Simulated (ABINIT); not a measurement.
# PtSeS (P3m1): a self-consistent loop beyond G0W0, cycle by cycle, part 3 of 3

Wanted: G0W0 and self-consistent gaps of PtSeS (P3m1), with the cost of the cycles.

ABINIT 10.8.3; LDA and many-body steps on it, plane waves. Known limits of the many-body steps: not at the basis limit; no spin polarisation; d states lean on the start; no spin-orbit coupling; coarse k mesh.

So far. Step 8 (evGW0, cycle 4): Against the cycle before, the gap moves by −0.003 eV. Step 11 (evGW, cycle 1): Against G0W0 in ABINIT (3×3×2 mesh, 66 bands, screening to 106.1 eV, Godby-Needs plasmon pole), the gap moves by +0.162 eV.

**13. Screening, 3×3×2 mesh, 66 bands, screening to 106.1 eV**

This step: RPA screening on LDA from quasiparticle energies, plane waves, norm-conserving pseudopotentials.

The input, run.abi:

```
acell 3*1.0 Angstrom
rprim 
  3.682483399834 -0.000000000008 0.000000000000
  -1.841241699910 3.189124173275 0.000000000000
  0.000000000000 0.000000000000 5.426380000000
ntypat 3
znucl 78 34 16
natom 3
typat 1 2 3
xred 
  0.333333333333 0.666666666667 0.008069000000
  -0.000000000000 0.000000000000 0.761670000000
  0.666666666667 0.333333333333 0.230261000000
pp_dirpath "pseudos"
pseudos "Pt.upf, Se.upf, S.upf"
ecut 48
ngkpt 3 3 2
nshiftk 1
shiftk 0 0 0
kptopt 1
chksymbreak 0
istwfk *1
occopt 1
irdwfk 1
optdriver 3
nband 66
ecuteps 3.9
inclvkb 2
awtr 1
symchi 1
irdqps 1
gwcalctyp 10
nqptdm 5
qptdm 
  0.3333333333 0.0000000000 0.0000000000
  0.3333333333 0.3333333333 0.0000000000
  0.0000000000 0.0000000000 0.5000000000
  0.3333333333 0.0000000000 0.5000000000
  0.3333333333 0.3333333333 0.5000000000
indata_prefix "in"
outdata_prefix "out"
tmpdata_prefix "tmp"
```

The input, mrgscr.stdin:

```
2
merged
q0_SCR
out_SCR
1
```

On the command line:

```
$ OMP_NUM_THREADS=1 mpirun -n 4 abinit run.abi > log; mrgscr < mrgscr.stdin
```

Numbers of over 12 decimals in the logs are rounded to 6 here.

The program printed:

```text
.Version 10.8.3 of ABINIT. v10.8.2 released Aug 2026.

 Symmetries : space group P3 m 1 (#156); Bravais hP (primitive hexag.)
[... echo of the input left out ...]
== DATASET  1 ==================================================================
-   mpi_nproc: 4, omp_nthreads: 1 (-1 if OMP is not activated)

--- !DatasetInfo
iteration_state: {dtset: 1, }
dimensions: {natom: 3, nkpt: 6, mband: 66, nsppol: 1, nspinor: 1, nspden: 1, mpw: 6848, }
cutoff_energies: {ecut:  48.0, pawecutdg:  -1.0, }
[...]
q-point number  1        q = ( 0.333333, 0.000000, 0.000000) [r.l.u.]
--------------------------------------------------------------------------------
[... chi0 elements left out ...]
  Average fulfillment of the sum rule on Im[epsilon] for q-point    2 :     42.34  [%]

--------------------------------------------------------------------------------
  q-point number  2        q = ( 0.333333, 0.333333, 0.000000) [r.l.u.]
--------------------------------------------------------------------------------
[... chi0 elements left out ...]
  Average fulfillment of the sum rule on Im[epsilon] for q-point    3 :     38.81  [%]

 [... 3 further q-points ...]
```

It took 13 s on 4 MPI ranks of Intel Xeon Platinum 8259CL at 2.50GHz (Skylake/Cascade Lake), shared host; peak memory 0.75 GiB; 50 s of CPU time.

Numbers from this step:

| Item | Value |
| --- | --- |
| plasma frequency | 32.23 eV |
| plane waves in the screening matrix | 159 |

This screening reads the quasiparticle levels of the cycle before.

**14. evGW, cycle 2**

This step: evGW on LDA, plane waves, norm-conserving pseudopotentials.

run.abi, as its differences from that of step 13:

```diff
@@ -24,12 +24,10 @@
 irdwfk 1
-optdriver 3
+optdriver 4
 nband 66
-ecuteps 3.9
-inclvkb 2
-awtr 1
-symchi 1
-irdqps 1
 gwcalctyp 10
-nqptdm 5
-qptdm 
+ecutsigx 48
+symsigma 1
+nkptgw 6
+kptgw 
+  0.0000000000 0.0000000000 0.0000000000
   0.3333333333 0.0000000000 0.0000000000
@@ -39,2 +37,13 @@
   0.3333333333 0.3333333333 0.5000000000
+bdgw 
+  16 28
+  16 28
+  16 28
+  16 28
+  16 28
+  16 28
+ecuteps 3.9
+irdscr 1
+ppmodel 1
+irdqps 1
 indata_prefix "in"
```

On the command line:

```
$ OMP_NUM_THREADS=1 mpirun -n 4 abinit run.abi > log
```

The program printed:

```text
.Version 10.8.3 of ABINIT. v10.8.2 released Aug 2026.

 Symmetries : space group P3 m 1 (#156); Bravais hP (primitive hexag.)
[... echo of the input left out ...]
== DATASET  1 ==================================================================
-   mpi_nproc: 4, omp_nthreads: 1 (-1 if OMP is not activated)

--- !DatasetInfo
iteration_state: {dtset: 1, }
dimensions: {natom: 3, nkpt: 6, mband: 66, nsppol: 1, nspinor: 1, nspden: 1, mpw: 6848, }
cutoff_energies: {ecut:  48.0, pawecutdg:  -1.0, }
[...]
.  kptgw no:  4; Maximum DeltaE = (   0.000  -0.002) for band index:  1
.  kptgw no:  5; Maximum DeltaE = (  -0.001   0.000) for band index:  1
.  kptgw no:  6; Maximum DeltaE = (   0.004   0.001) for band index:  2

== END DATASET(S) ==============================================================
================================================================================

 -outvars: echo values of variables after computation  --------
           etotal      0.0000000000E+00
            nband          66
             nkpt           6
          spgroup         156
 [... the other variables as echoed above ...]

 Calculation completed.
```

Wall time 37 s (4 MPI ranks); peak memory 1.2 GiB.

This step gave:

```yaml
quasiparticle_gap_on_the_mesh: 1.325 eV
gap_of_the_density_functional_on_the_mesh: 0.3883 eV
k_of_the_valence_top: 0, 0, 0
k_of_the_conduction_bottom: 0.3333, 0.3333, 0
least_direct_quasiparticle_gap_on_the_computed_points: 2.628 eV
```

Against the cycle before, the gap moves by +0.000 eV.

**15. Side by side**

Times are wall times on 4 MPI ranks of Intel Xeon Platinum 8259CL at 2.50GHz (Skylake/Cascade Lake), shared host, good to a factor of about two. A run's time includes the screening step that it read.

```csv
run,mesh,bands,screening cutoff (eV),DFT gap (eV),gap on the mesh (eV),direct (eV),ε∞ used,time
G0W0,3×3×2,66,106.1,0.388,1.163,2.420,12.83,28 s
"evGW0, cycle 1",3×3×2,66,106.1,0.388,1.359,2.598,12.83,58 s
"evGW0, cycle 2",3×3×2,66,106.1,0.388,1.219,2.483,12.83,58 s
"evGW0, cycle 3",3×3×2,66,106.1,0.388,1.239,2.496,12.83,58 s
"evGW0, cycle 4",3×3×2,66,106.1,0.388,1.236,2.495,12.83,58 s
"evGW, cycle 1",3×3×2,66,106.1,0.388,1.325,2.622,10.46,62 s
"evGW, cycle 2",3×3×2,66,106.1,0.388,1.325,2.628,10.22,62 s
```

**16. What came out**

```json
{"G0W0": "1.163 eV", "evGW0, cycle 1": "1.359 eV", "evGW0, cycle 2": "1.219 eV", "evGW0, cycle 3": "1.239 eV", "evGW0, cycle 4": "1.236 eV", "evGW, cycle 1": "1.325 eV", "evGW, cycle 2": "1.325 eV", "known limits": "not at the basis limit; no spin polarisation; d states lean on the start; no spin-orbit coupling; coarse k mesh"}
```

Only the bands that the input lists are updated; the others, empty or deep, keep the functional's energies or take a rigid shift. The evGW loop starts from the last levels of evGW0, so its cycles and time come on top of those. evGW0 ends at 1.24 eV, +0.07 eV from G0W0, after 4 cycles that took 2.5 min beside the first screening; the last moved the gap by 0.003 eV. evGW ends at 1.33 eV, +0.16 eV from G0W0, after 2 cycles that took 2.1 min beside the first screening; the last moved the gap by 0.000 eV. The first cycle of evGW0 takes the full correction, without the factor Z, so it overshoots the one-shot value. Bands and cutoff are finite, so the gap is not at the basis limit. The miss can reach some tenths of an eV and take either sign; the mesh is an error of its own. The 3×3×2 mesh is coarse for this cell, which bears on the long-range parts of exchange and screening. In the updated screening the q = 0 part is built from Kohn-Sham bands under a rigid shift, the other q from the quasiparticle levels. The runs have no spin polarisation. For a closed low-spin shell that is the natural state; where a d or f shell is open it is a constraint, and the gap is then not the crystal's own. With d states at the gap, one-shot GW leans hard on its start. The many-body steps are scalar-relativistic: spin-orbit coupling is not in them.

[Paths, hosts, dates, memory and timing lines, banners, echoed tables and standing remarks are left out of the program output.]

[Logs are printed without paths, hosts, clocks, repeated set-up lines and the standing remarks that a program may print on its own settings, such as how far it seeks lower states.]

[Runs of the session that timed out or met a known fault of the program may be left out.]

[Hosts, paths, dates, database ids (printed as entryN), source tags and the programs' standing remarks are cut or masked in the printed files.]

[G0W0 gaps are taken among the corrected bands and points alone; a level outside them can change the order at an edge.]

[Where the unnamed code stands beside ABINIT at settings called matched, ABINIT's density can come from a denser mesh and the files from another edition; pairs whose starting gaps differed by over 0.03 eV were left out, so agreement reads better than it is.]
